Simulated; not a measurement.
# V_Li-P_O in Li5SbO5 (C2/m): charge-transition levels and formation energies, part 2 of 2

Wanted: the transition levels of a complex in Li5SbO5 (C2/m), from a cell of 44 host atoms with 1 site emptied and P put on another atom's site.

Place-levels on PBEsol runs: charge-transition levels and formation energies with image-charge correction and potential alignment at the atomic sites.

So far. Step 3 (place-levels, PBEsol): Under PBEsol the gap is 3.15 eV, (+1/0) 2.93, (0/−1) 2.20, (−1/−2) 2.16, (−2/−3) 3.20 (outside the gap) (with band filling) eV; the steps are inverted, so the lowest state changes at (+1/−2) 2.43 eV.

## (4) Placing the levels, r2SCAN

Level of this step: place-levels on r2SCAN runs: charge-transition levels and formation energies with image-charge correction and potential alignment at the atomic sites.

r2SCAN on the same structure is run to see how far the result rests on the functional, though not on the errors that semilocal functionals share; the sampling changes too, to the zone centre alone, so differences hold both changes.

Contents of qm3_M1.r2scan/input.yaml:

```yaml
crystal:
  checkpoint: "../qm3_M1.relax.run"
  host: checkpoint
total_charge: -3
basis:
  ecutwfc: 500
  xc_grid: 2
hamiltonian:
  xc: r2scan
kpoints:
  mp_grid: { grid: [1, 1, 1] }
magnetization:
  spin_polarized: true
  initial_magnetization: 1
  spin_locking: { lock_magnetization: hard }
scf:
  occupations: { method: fermi_dirac, width: 0.01 }
  max_iter: 100
output:
  forces: true
  eigenvalues: true
  charged_corrections:
    epsilon: [3.28, 3.42, 3.24]
    static_epsilon: [[14.06, 0.0, 0.71], [0.0, 11.71, 0.0], [0.71, 0.0, 10.3]]
    defect_position: [0.26258, 0.478611, 0.23742]
checkpoint:
  write: "../qm3_M1.r2scan.run"
  compress: false
  write_wavefunctions: false
  write_every: 100000
```

Elapsed: 41 s, on 2 threads of Arm Neoverse V1, shared host; peak memory 1.1 GiB; 80 s of CPU time.

Contents of levels.r2scan.yaml:

```yaml
host:
  run: host.r2scan.run
states: [qm3_M1.r2scan.run, qm2.r2scan.run, qm2_M2.r2scan.run, qm1_M1.r2scan.run, q0.r2scan.run, q0_M2.r2scan.run, qp1_M1.r2scan.run]
geometry_from:
  qm3_M1.r2scan.run: qm3_M1.relax.run
  qm2.r2scan.run: qm2.relax.run
  qm2_M2.r2scan.run: qm2_M2.relax.run
  qm1_M1.r2scan.run: qm1_M1.relax.run
  q0.r2scan.run: q0.relax_smeared.run
  q0_M2.r2scan.run: q0_M2.relax.run
  qp1_M1.r2scan.run: qp1_M1.relax.run
  host.r2scan.run: host.relax.run
chemical_potentials:
  Li:
    energy: -205.1324
    dataset: "<sha256 of the dataset>"
  O:
    energy: -565.983079
    dataset: "<sha256 of the dataset>"
  P:
    energy: -759.163824
    dataset: <sha256 of the dataset>
```

Command:

```console
dft place-levels levels.r2scan.yaml -- --threads 2 --pin off --max-ram 3768MiB
```

Numbers of over 12 decimals in the logs are rounded to 6 here.

Output:

```text
[...]
formation energy of charge +1: +5.946 eV with the Fermi level at the valence edge
formation energy of charge 0: +9.114 eV with the Fermi level at the valence edge
formation energy of charge -1: +11.650 eV with the Fermi level at the valence edge
formation energy of charge -2: +14.090 eV with the Fermi level at the valence edge
formation energy of charge -3: +18.105 eV with the Fermi level at the valence edge
  edges by r2scan, gap 3.795 eV; the host is sampled to repeats of 7.06 Å
[... the lines on each state left out ...]
```

The job ended after 0.41 s (2 threads).

Under r2SCAN the gap is 3.79 eV, (+1/0) 3.17, (0/−1) 2.54, (−1/−2) 2.44, (−2/−3) 4.01 (outside the gap) (with band filling) eV; the steps are inverted, so the lowest state changes at (+1/−2) 2.71 eV; the stage before (PBEsol, at other k-points) gave a gap of 3.15 eV and levels within 0.82 eV of these.

## (5) Levels against the band edges, LDA

LDA on the same structure is run to see how far the result rests on the functional, though not on the errors that semilocal functionals share.

qm3_M1.lda/input.yaml, as its differences from qm3_M1.r2scan/input.yaml of step 4:

```diff
@@ -5,6 +5,6 @@
 basis:
-  ecutwfc: 500
+  ecutwfc: 420
   xc_grid: 2
 hamiltonian:
-  xc: r2scan
+  xc: lda
 kpoints:
@@ -25,4 +25,7 @@
     defect_position: [0.26258, 0.478611, 0.23742]
+  eigenstates: { localisation: true }
+  populations: true
+  efg: {}
 checkpoint:
-  write: "../qm3_M1.r2scan.run"
+  write: "../qm3_M1.lda.run"
   compress: false
```

It took 23 s on 2 threads; peak memory 0.82 GiB; 43 s of CPU time.

Contents of levels.lda.yaml:

```yaml
host:
  run: host.lda.run
states: [qm3_M1.lda.run, qm2.lda.run, qm2_M2.lda.run, qm1_M1.lda.run, q0.lda.run, q0_M2.lda.run, qp1_M1.lda.run]
geometry_from:
  qm3_M1.lda.run: qm3_M1.relax.run
  qm2.lda.run: qm2.relax.run
  qm2_M2.lda.run: qm2_M2.relax.run
  qm1_M1.lda.run: qm1_M1.relax.run
  q0.lda.run: q0.relax_smeared.run
  q0_M2.lda.run: q0_M2.relax.run
  qp1_M1.lda.run: qp1_M1.relax.run
  host.lda.run: host.relax.run
chemical_potentials:
  Li:
    energy: -201.638948
    dataset: "<sha256 of the dataset>"
  O:
    energy: -552.351713
    dataset: "<sha256 of the dataset>"
  P:
    energy: -725.958304
    dataset: <sha256 of the dataset>
```

Command:

```console
dft place-levels levels.lda.yaml -- --threads 2 --pin off --max-ram 3768MiB
```

Output:

```text
[...]
formation energy of charge +1: +5.581 eV with the Fermi level at the valence edge
formation energy of charge 0: +8.599 eV with the Fermi level at the valence edge
formation energy of charge -1: +11.355 eV with the Fermi level at the valence edge
formation energy of charge -2: +13.448 eV with the Fermi level at the valence edge
formation energy of charge -3: +16.670 eV with the Fermi level at the valence edge
  edges by lda, gap 3.093 eV; the host is sampled to repeats of 7.06 Å
[... the lines on each state left out ...]
```

Run time: 0.41 s. Hardware: 2 threads.

Under LDA the gap is 3.09 eV, (+1/0) 3.02, (0/−1) 2.76, (−1/−2) 2.09, (−2/−3) 3.22 (outside the gap) (with band filling) eV; the steps are inverted, so the lowest state changes at (+1/−2) 2.62 eV; the stage before (r2SCAN) gave a gap of 3.79 eV and levels within 0.79 eV of these.

## (6) The ladder

Levels between neighbouring charges, in eV above each run's own valence top:

```tsv
	gap (eV)	(+1/0)	(0/−1)	(−1/−2)	(−2/−3)	CPU time a state at this stage (restarts are quicker than cold starts)
PBEsol, 2×2×2 shifted mesh	3.15	2.93	2.20	2.16	3.20	2.9 min
r2SCAN on PBEsol structures, zone centre alone	3.79	3.17	2.54	2.44	4.01	64 s
LDA on PBEsol structures, zone centre alone	3.09	3.02	2.76	2.09	3.22	35 s
```

## (7) Summary of results

- gap of the host: 3.15 eV (PBEsol)
- level (plus 1/0): 2.93 eV above the valence top, not a change between lowest states
- level (0/minus 1): 2.20 eV above the valence top, not a change between lowest states
- level (minus 1/minus 2): 2.16 eV above the valence top, not a change between lowest states
- level (minus 2/minus 3): 3.20 eV above the valence top, past the conduction bottom (4.39 eV above the valence top without the band-filling term)
- level (plus 1/minus 2): 2.43 eV above the valence top
- lowest of the charges placed, just above the valence top (0.02 eV): +1
- lowest of the charges placed, just below the conduction bottom (0.02 eV): −2
- lowest formation energy at mid-gap of the charges run, elemental references: 7.34 eV

What this shows: Of the charges placed (−3, −2, −1, 0 and +1), the lowest changes at 2.43 eV (+1/−2) above the valence top, in a gap of 3.15 eV. (+1/−2) passes over charge −1 and 0, which lies 0.27 and 0.50 eV above the two there; a lower structure or spin state of it, if missed, would change that. Charges above +1 were not placed, so these runs say nothing of levels that involve them. States placed: +1 at 1 μB; 0 at 0 μB and 2 μB; −1 at 1 μB; −2 at 0 μB and 2 μB; −3 at 1 μB. Other spin states or structures, where not listed, weren't placed. The program finds carriers beyond a band edge of the host and adds a band-filling term at charge −3 (-1.19 eV); steps to such a charge show no bound level, and a defect level inside a band would be read the same way. P is taken at its element; compounds, which aren't counted here, bound the chemical potentials and would shift these formation energies. The program doubts the alignment of potentials for at least one state, a sign that the cell is small. Keep in mind: the images are only 7.1 Å apart; PBEsol makes the gap too small and tends to spread out bound carriers; where a gas molecule sets a chemical potential or the host's formation energy, its binding is uncorrected; spin–orbit coupling, which can matter with heavy atoms, is left out; force components of up to 0.51 eV/Å remain in a run at the final settings.

[Logs are printed without paths, hosts, clocks, repeated set-up lines and the standing remarks that a program may print on its own settings, such as how far it seeks lower states.]

[Hosts, paths, dates, database ids (printed as entryN), source tags and the programs' standing remarks are cut or masked in the printed files.]

[Where a table of states has a column of steps, it counts the stored structures, which are thinned; the runs took as many ionic steps or more.]

[A defect's name tells the site on which it was built; relaxed atoms can leave that site.]

[For some hosts the program warned that the k-mesh of the response run may be too coarse for force constants and the static dielectric constant; such warnings are not shown here.]
